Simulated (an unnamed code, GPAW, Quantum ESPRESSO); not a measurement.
# Angle-resolved view of monolayer Al2ZnS4, part 5 of 6

Aim: the bands that angle-resolved photoemission would see on monolayer Al2ZnS4, and the vacuum level.

unnamed code, Quantum ESPRESSO 7.5 and GPAW 26.7.0; DFT, PBEsol, plane-wave PAW, default files, scalar-relativistic (the session's first sound run).

So far, work function, upper face (eV): step 3 (relaxation, PBEsol) 3.38; step 4 (bands by layer, PBEsol) 3.26; step 6 (Quantum ESPRESSO: planar potential) 3.26.

## (8) Quantum ESPRESSO: bands

Level of this step: DFT, PBEsol, plane waves, ultrasoft GBRV pseudopotentials, scalar-relativistic (Quantum ESPRESSO).

The bands are solved at chosen points on the fixed potential, and their plane-wave coefficients give each state's share by layer.

File bands.in:

```
&control
  calculation = 'bands'
  prefix = 'pes'
  outdir = './tmp'
  pseudo_dir = './pp'
  verbosity = 'high'
  tefield = .true.
  dipfield = .true.
/
&system
  ibrav = 0
  nat = 7
  ntyp = 3
  ecutwfc = 40.0
  ecutrho = 200.0
  occupations = 'smearing'
  nbnd = 34
  smearing = 'fd'
  degauss = 0.00147
  edir = 3
  emaxpos = 0.98
  eopreg = 0.04
  eamp = 0.0
/
&electrons
  conv_thr = 4.2e-08
  mixing_beta = 0.3
  electron_maxstep = 120
  mixing_mode = 'local-TF'
  diago_full_acc = .true.
/
ATOMIC_SPECIES
S 32.0600 s_pbesol_v1.4.uspp.F.UPF
Al 26.9815 al_pbesol_v1.uspp.F.UPF
Zn 65.3800 zn_pbesol_v1.uspp.F.UPF
CELL_PARAMETERS angstrom
 3.696130227 0.000000000 0.000000000
 -1.848065114 3.200942672 0.000000000
 0.000000000 0.000000000 23.983768179
ATOMIC_POSITIONS crystal
S 0.000000000 0.000000000 0.684583217
Al 0.333333333 0.666666667 0.646742830
S 0.333333333 0.666666667 0.555093408
Al 0.666666667 0.333333333 0.496794287
S -0.000000000 -0.000000000 0.451865145
Zn -0.000000000 -0.000000000 0.344203536
S 0.666666667 0.333333333 0.319510101
K_POINTS crystal
48
 0.33333333 0.33333333 0.00000000 1
 0.31666667 0.31666667 0.00000000 1
 0.30000000 0.30000000 0.00000000 1
 0.28333333 0.28333333 0.00000000 1
 0.26666667 0.26666667 0.00000000 1
 0.25000000 0.25000000 0.00000000 1
 ! [... 40 more points ...]
 0.36666667 0.26666667 0.00000000 1
 0.35000000 0.30000000 0.00000000 1
```

Command:

```bash
$ OMP_NUM_THREADS=1 mpirun -n 4 pw.x -nk 4 -in bands.in > bands.out
```

Output:

```text
[banner, memory and clock lines left out]
Program PWSCF v.7.5 starts

          URL

     Presently no symmetry can be used with electric field

     Atomic positions and unit cell read from directory:
     ./tmp/pes.save/

     G-vector sticks info

     bravais-lattice index     =            0
     lattice parameter (alat)  =       6.9847  a.u.
     unit-cell volume          =    1914.8695 (a.u.)^3
     number of atoms/cell      =            7
     number of atomic types    =            3
     number of electrons       =        50.00
     number of Kohn-Sham states=           34
     kinetic-energy cutoff     =      40.0000  Ry
     charge density cutoff     =     200.0000  Ry
     Exchange-correlation= SLA  PW   PSX  PSC
                           (   1   4  10   8   0   0   0)

     celldm(1)=   6.984674  celldm(2)=   0.000000  celldm(3)=   0.000000
     celldm(4)=   0.000000  celldm(5)=   0.000000  celldm(6)=   0.000000

     crystal axes: (cart. coord. in units of alat)
               a(1) = (   1.000000   0.000000   0.000000 )
               a(2) = (  -0.500000   0.866025   0.000000 )
               a(3) = (   0.000000   0.000000   6.488886 )

     reciprocal axes: (cart. coord. in units 2 pi/alat)
               b(1) = (  1.000000  0.577350 -0.000000 )
               b(2) = (  0.000000  1.154701  0.000000 )
               b(3) = (  0.000000 -0.000000  0.154110 )

     PseudoPot. # 1 for S  read from file:
     ./pp/s_pbesol_v1.4.uspp.F.UPF
     Pseudo is Ultrasoft + core correction, Zval =  6.0
     Generated by new atomic code, or converted to UPF format
     Using radial grid of  907 points,  6 beta functions with:
                l(1) =   0
                l(2) =   0
                l(3) =   1
                l(4) =   1
                l(5) =   2
                l(6) =   2
     Q(r) pseudized with  8 coefficients,  rinner =    1.300   1.300   1.300
                                                       1.300   1.300

     PseudoPot. # 2 for Al read from file:
     ./pp/al_pbesol_v1.uspp.F.UPF
     Pseudo is Ultrasoft + core correction, Zval =  3.0
     Generated by new atomic code, or converted to UPF format
     Using radial grid of  893 points,  3 beta functions with:
                l(1) =   0
                l(2) =   1
                l(3) =   2
     Q(r) pseudized with  8 coefficients,  rinner =    0.900   0.900   0.900
                                                       0.900   0.900

     PseudoPot. # 3 for Zn read from file:
     ./pp/zn_pbesol_v1.uspp.F.UPF
     Pseudo is Ultrasoft, Zval = 20.0
     Generated by new atomic code, or converted to UPF format
     Using radial grid of  943 points,  6 beta functions with:
                l(1) =   0
                l(2) =   0
                l(3) =   1
                l(4) =   1
                l(5) =   2
                l(6) =   2
     Q(r) pseudized with  8 coefficients,  rinner =    1.100   1.100   1.100
                                                       1.100   1.100

     atomic species   valence    mass     pseudopotential
     S                 6.00    32.06000     S ( 1.00)
     Al                3.00    26.98150     Al( 1.00)
     Zn               20.00    65.38000     Zn( 1.00)

     No symmetry found

                                    s                        frac. trans.

      isym =  1     identity

 cryst.   s( 1) = (     1          0          0      )
                  (     0          1          0      )
                  (     0          0          1      )

 cart.    s( 1) = (  1.0000000 -0.0000000  0.0000000 )
                  (  0.0000000  1.0000000  0.0000000 )
                  (  0.0000000  0.0000000  1.0000000 )

   Cartesian axes

     site n.     atom                  positions (alat units)
         1        S      tau(   1) = (   0.0000000   0.0000000   4.4421825  )
         2        Al     tau(   2) = (  -0.0000000   0.5773503   4.1966406  )
         3        S      tau(   3) = (  -0.0000000   0.5773503   3.6019379  )
         4        Al     tau(   4) = (   0.5000000   0.2886751   3.2236416  )
         5        S      tau(   5) = (   0.0000000   0.0000000   2.9321015  )
         6        Zn     tau(   6) = (   0.0000000   0.0000000   2.2334976  )
         7        S      tau(   7) = (   0.5000000   0.2886751   2.0732647  )

   Crystallographic axes

     site n.     atom                  positions (cryst. coord.)
         1        S      tau(   1) = (  0.0000000  0.0000000  0.6845832  )
         2        Al     tau(   2) = (  0.3333333  0.6666667  0.6467428  )
         3        S      tau(   3) = (  0.3333333  0.6666667  0.5550934  )
         4        Al     tau(   4) = (  0.6666667  0.3333333  0.4967943  )
         5        S      tau(   5) = (  0.0000000  0.0000000  0.4518651  )
         6        Zn     tau(   6) = (  0.0000000  0.0000000  0.3442035  )
         7        S      tau(   7) = (  0.6666667  0.3333333  0.3195101  )

     number of k points=    48  Fermi-Dirac smearing, width (Ry)=  0.0015
                       cart. coord. in units 2pi/alat
        k(    1) = (   0.3333333   0.5773503   0.0000000), wk =   0.0416667
        k(    2) = (   0.3166667   0.5484828   0.0000000), wk =   0.0416667
        k(    3) = (   0.3000000   0.5196152   0.0000000), wk =   0.0416667
        k(    4) = (   0.2833333   0.4907477   0.0000000), wk =   0.0416667
        k(    5) = (   0.2666667   0.4618802   0.0000000), wk =   0.0416667
        k(    6) = (   0.2500000   0.4330127   0.0000000), wk =   0.0416667
        k(    7) = (   0.2333333   0.4041452   0.0000000), wk =   0.0416667
        k(    8) = (   0.2166667   0.3752777   0.0000000), wk =   0.0416667
        k(    9) = (   0.2000000   0.3464102   0.0000000), wk =   0.0416667
        k(   10) = (   0.1833333   0.3175426   0.0000000), wk =   0.0416667
        k(   11) = (   0.1666667   0.2886751   0.0000000), wk =   0.0416667
        k(   12) = (   0.1500000   0.2598076   0.0000000), wk =   0.0416667
        k(   13) = (   0.1333333   0.2309401   0.0000000), wk =   0.0416667
        k(   14) = (   0.1166667   0.2020726   0.0000000), wk =   0.0416667
        k(   15) = (   0.1000000   0.1732051   0.0000000), wk =   0.0416667
        k(   16) = (   0.0833333   0.1443376   0.0000000), wk =   0.0416667
[...]
cryst. coord.
[...]
k(   41) = (   0.4666667   0.0666667   0.0000000), wk =   0.0416667
        k(   42) = (   0.4500000   0.1000000   0.0000000), wk =   0.0416667
        k(   43) = (   0.4333333   0.1333333   0.0000000), wk =   0.0416667
        k(   44) = (   0.4166667   0.1666667   0.0000000), wk =   0.0416667
        k(   45) = (   0.4000000   0.2000000   0.0000000), wk =   0.0416667
        k(   46) = (   0.3833333   0.2333333   0.0000000), wk =   0.0416667
        k(   47) = (   0.3666667   0.2666667   0.0000000), wk =   0.0416667
        k(   48) = (   0.3500000   0.3000000   0.0000000), wk =   0.0416667

     Dense  grid:    91585 G-vectors     FFT dimensions: (  32,  32, 216)

     Smooth grid:    65409 G-vectors     FFT dimensions: (  30,  30, 192)

     The potential is recalculated from file :
     ./tmp/pes.save/charge-density

     negative rho (up, down):  4.066E-04 0.000E+00

     Adding external electric field

     Computed dipole along edir(3) :
        Elec. dipole         -0.7817 Ry au,         -1.9869 Debye
        Ion. dipole          -0.7790 Ry au,         -1.9800 Debye
        Dipole                0.4147 Ry au,          1.0540 Debye
        Dipole field          0.0027 Ry au,

        Potential amp.       -0.2368 Ry
        Total length         43.5098 bohr

     Starting wfcs are   37 randomized atomic wfcs

     Band Structure Calculation
     Davidson diagonalization with overlap

     Computing kpt #:     1  of    12 on this pool

     Computing kpt #:     2  of    12 on this pool

     Computing kpt #:     3  of    12 on this pool

     Computing kpt #:     4  of    12 on this pool

     Computing kpt #:     5  of    12 on this pool

     Computing kpt #:     6  of    12 on this pool

     Computing kpt #:     7  of    12 on this pool

     Computing kpt #:     8  of    12 on this pool

     Computing kpt #:     9  of    12 on this pool

     Computing kpt #:    10  of    12 on this pool

     Computing kpt #:    11  of    12 on this pool

     Computing kpt #:    12  of    12 on this pool

     ethr =  8.40E-11,  avg # of iterations = 71.6

     End of band structure calculation

          k = 0.3333 0.5774 0.0000 (  8199 PWs)   bands (ev):

  -123.7701 -78.1180 -78.0844 -78.0844 -13.9236 -13.2349 -12.5066 -10.7039
    -7.4971  -6.8171  -6.1886  -5.6076  -5.4132  -5.3503  -5.1838  -5.1122
    -5.0460  -4.6004  -4.0091  -3.9207  -3.3639  -3.1823  -2.1525  -1.6109
     0.2408   1.7812   3.1082   4.1334   4.2679   5.0074   5.5758   5.8742
     5.9783   6.7051

          k = 0.3167 0.5485 0.0000 (  8199 PWs)   bands (ev):

  -123.7701 -78.1180 -78.0844 -78.0844 -13.9303 -13.2416 -12.5082 -10.7080
    -7.5041  -6.8118  -6.1568  -5.6043  -5.4110  -5.3513  -5.1907  -5.1261
    -5.0266  -4.6063  -4.0200  -3.8949  -3.3708  -3.1568  -2.1233  -1.6155
     0.2401   1.7875   3.1005   4.0830   4.2590   4.9404   5.5911   5.8542
     5.9892   6.6312

          k = 0.3000 0.5196 0.0000 (  8213 PWs)   bands (ev):

  -123.7701 -78.1180 -78.0844 -78.0844 -13.9520 -13.2632 -12.5124 -10.7214
    -7.5149  -6.7896  -6.0697  -5.6035  -5.4026  -5.3540  -5.2037  -5.1518
    -4.9896  -4.6253  -4.0107  -3.8600  -3.3693  -3.0918  -2.0436  -1.6284
     0.2371   1.8097   3.0793   3.9718   4.2223   4.8300   5.5407   5.8037
     6.0305   6.5289

          k = 0.2833 0.4907 0.0000 (  8215 PWs)   bands (ev):

  -123.7701 -78.1180 -78.0844 -78.0844 -13.9899 -13.3016 -12.5187 -10.7449
    -7.5148  -6.7438  -5.9414  -5.6099  -5.3933  -5.3565  -5.2197  -5.1705
    -4.9576  -4.6471  -3.9730  -3.8346  -3.3264  -3.0049  -1.9287  -1.6437
     0.2304   1.8504   3.0494   3.8288   4.1572   4.7392   5.4207   5.7341
     6.1064   6.4633

          k = 0.2667 0.4619 0.0000 (  8211 PWs)   bands (ev):

[...]
6.1785   6.3823

          k = 0.2500 0.4330 0.0000 (  8207 PWs)   bands (ev):

[...]
6.0849   6.2045

          k = 0.2333 0.4041 0.0000 (  8215 PWs)   bands (ev):

[...]
5.7965   6.1744

          k = 0.2167 0.3753 0.0000 (  8211 PWs)   bands (ev):

[...]
5.5370   6.0893

          k = 0.2000 0.3464 0.0000 (  8211 PWs)   bands (ev):

[...]
5.4513   5.9767

          k = 0.1833 0.3175 0.0000 (  8213 PWs)   bands (ev):

[...]
5.3961   5.8603

          k = 0.1667 0.2887 0.0000 (  8189 PWs)   bands (ev):

[...]
5.3452   5.7219

          k = 0.1500 0.2598 0.0000 (  8183 PWs)   bands (ev):

[...]
5.3324   5.5559

          k = 0.1333 0.2309 0.0000 (  8163 PWs)   bands (ev):

[...]
5.3813   5.4115

          k = 0.1167 0.2021 0.0000 (  8131 PWs)   bands (ev):

[...]
k = 0.1000 0.1732 0.0000 (  8125 PWs)   bands (ev):

[...]
k = 0.0833 0.1443 0.0000 (  8111 PWs)   bands (ev):

[...]
k = 0.4667 0.3464 0.0000 (  8205 PWs)   bands (ev):

[...]
5.9929   6.6140

          k = 0.4500 0.3753 0.0000 (  8213 PWs)   bands (ev):

[...]
5.9950   6.6456

          k = 0.4333 0.4041 0.0000 (  8207 PWs)   bands (ev):

[...]
5.9881   6.4537

          k = 0.4167 0.4330 0.0000 (  8203 PWs)   bands (ev):

[...]
6.0655   6.3754

          k = 0.4000 0.4619 0.0000 (  8195 PWs)   bands (ev):

[...]
6.0418   6.3995

          k = 0.3833 0.4907 0.0000 (  8189 PWs)   bands (ev):

[...]
5.9622   6.3446

          k = 0.3667 0.5196 0.0000 (  8219 PWs)   bands (ev):

  -123.7701 -78.1180 -78.0844 -78.0844 -13.9449 -13.2553 -12.5136 -10.7172
    -7.5407  -6.8156  -6.0546  -5.5802  -5.4003  -5.3505  -5.2352  -5.1048
    -5.0076  -4.6181  -4.0842  -3.7976  -3.4001  -3.0938  -2.0323  -1.6208
     0.2382   1.7872   3.0697   3.8355   4.1524   4.8206   5.7741   5.8111
     6.0065   6.3849

          k = 0.3500 0.5485 0.0000 (  8189 PWs)   bands (ev):

  -123.7701 -78.1180 -78.0844 -78.0844 -13.9294 -13.2406 -12.5083 -10.7075
    -7.5076  -6.8151  -6.1547  -5.6004  -5.4111  -5.3510  -5.1976  -5.1148
    -5.0317  -4.6050  -4.0343  -3.8825  -3.3742  -3.1575  -2.1215  -1.6147
     0.2402   1.7847   3.0995   4.0652   4.2476   4.9269   5.6458   5.8465
     5.9915   6.5842

     XML data file, pseudopotentials, collected wavefunctions

```

Hardware: 4 MPI ranks of Arm Neoverse N1, shared host.

A(k,E), total over k along the path and E. Zero: Fermi level.

Values in eV⁻¹, 12 rows by 16 columns, each cell a mean:
```
1.95 1.81 1.23 1.61 2.54 2.60 2.86 2.64 3.05 2.55 1.62 1.82 1.96 1.85 1.48 1.90
1.08 1.58 2.31 2.25 1.86 2.70 2.76 2.81 1.90 1.14 0.94 0.53 0.46 0.56 1.47 1.13
0.64 0.90 1.14 1.49 1.76 1.14 1.54 1.27 1.29 1.21 0.79 0.90 0.99 1.24 0.98 0.63
0.60 0.40 0.24 0.21 0.35 1.45 2.36 1.97 0.98 0.95 1.43 1.53 1.37 1.42 0.79 0.62
0.92 0.92 0.91 1.03 1.43 1.59 0.88 1.25 1.56 1.49 1.40 1.40 1.57 1.10 0.94 0.92
0.24 0.27 0.73 1.16 1.44 0.97 0.99 0.95 1.26 0.98 0.82 1.07 1.10 0.96 0.32 0.24
1.33 1.72 1.44 1.18 1.03 1.50 1.91 1.64 1.15 1.56 1.60 1.18 1.06 1.11 1.68 1.33
1.12 1.24 2.00 2.53 2.24 2.70 2.89 2.97 2.68 1.91 1.31 1.19 1.24 1.30 1.13 1.11
2.74 2.45 1.69 1.34 2.10 2.00 2.08 1.96 1.95 1.84 2.34 2.69 2.42 2.12 2.29 2.72
2.64 2.46 2.49 2.96 2.90 2.56 1.93 2.22 2.73 2.94 2.99 3.15 3.67 3.58 2.92 2.66
5.00 5.43 5.59 5.24 4.55 3.92 3.83 3.86 4.19 4.86 4.60 4.51 4.31 4.75 5.32 5.02
1.76 1.45 1.25 1.15 1.13 1.05 0.98 1.01 1.10 1.16 1.27 1.07 0.74 0.77 1.10 1.73
```
Columns: k along the path (Å⁻¹) from 0 to 2.68; rows upwards: E (eV) from -7.7 to 3.73.

Peaks of A(k,E) at the labelled points: for each region the eleven nearest the zero at most, each over 6 % of that point's highest, and the highest may be left out; weight and spread sum the levels within three half widths or 0.3 eV, so near peaks share levels. Peaks of the spectral function, the first 40 of 104 rows:

```tsv
point	weight on	E (eV)	A (1/eV)	weight near the peak	rms spread of levels (eV)
K	total	-4.86	4.436	2	0.044
K	total	-4.22	3.502	2	0.091
K	total	-3.04	2.438	1	0
K	total	-2.5	2.377	1	0
K	total	-0.66	2.207	1	0
K	total	0.88	2.218	1	0
K	total	2.22	2.282	1	0
K	total	3.3	3.727	2	0.067
K	top	-7.08	1.854	0.841	0
K	top	-6.5	0.707	0.346	0.124
K	top	-5.96	0.414	0.24	0.163
K	top	-4.9	1.092	0.49	0.03
K	top	-4.26	1.168	0.6	0.077
K	top	-2.5	0.163	0.064	0
K	top	0.88	1.233	0.565	0
K	top	2.22	1.571	0.709	0
K	top	3.34	1.486	0.754	0.066
K	middle	-6.46	2.072	1.349	0.125
K	middle	-6.32	2.094	1.874	0.225
K	middle	-5.96	1.59	1.224	0.172
K	middle	-4.82	2.162	0.977	0.029
K	middle	-4.08	1.716	0.87	0.077
K	middle	-3.04	0.385	0.106	0
K	middle	-2.5	1.364	0.618	0
K	middle	0.88	0.721	0.327	0
K	middle	2.22	0.628	0.267	0
K	middle	3.26	1.804	0.967	0.064
K	bottom	-6.04	5.202	3.367	0.121
K	bottom	-5.5	2.512	1.253	0.194
K	bottom	-4.9	1.189	0.428	0.019
K	bottom	-4.26	0.956	0.443	0.079
K	bottom	-3.04	1.93	0.871	0
K	bottom	-2.52	0.619	0.208	0
K	bottom	-0.66	2.014	0.94	0
Γ	total	-5.28	2.697	1	0
Γ	total	-4.54	4.587	2	0
Γ	total	-3.68	2.82	1	0
Γ	total	-3.2	4.948	2	0
Γ	total	-2.74	4.778	2	0
Γ	total	-1.24	2.319	1	0
```

Levels are drawn here with a half width of 0.15 eV, so heights of A(k,E) don't compare between steps with other widths.

(Continued in part 6 of 6.)

[Logs are printed without paths, hosts, clocks, repeated set-up lines and the standing remarks that a program may print on its own settings, such as how far it seeks lower states.]

[Hosts, paths, dates, database ids (printed as entryN), source tags and the programs' standing remarks are cut or masked in the printed files.]

[Maps of the electrostatic potential energy from the unnamed code leave out the sawtooth potential of an applied field or a dipole correction, so their vacuum need not be flat; work functions include it.]
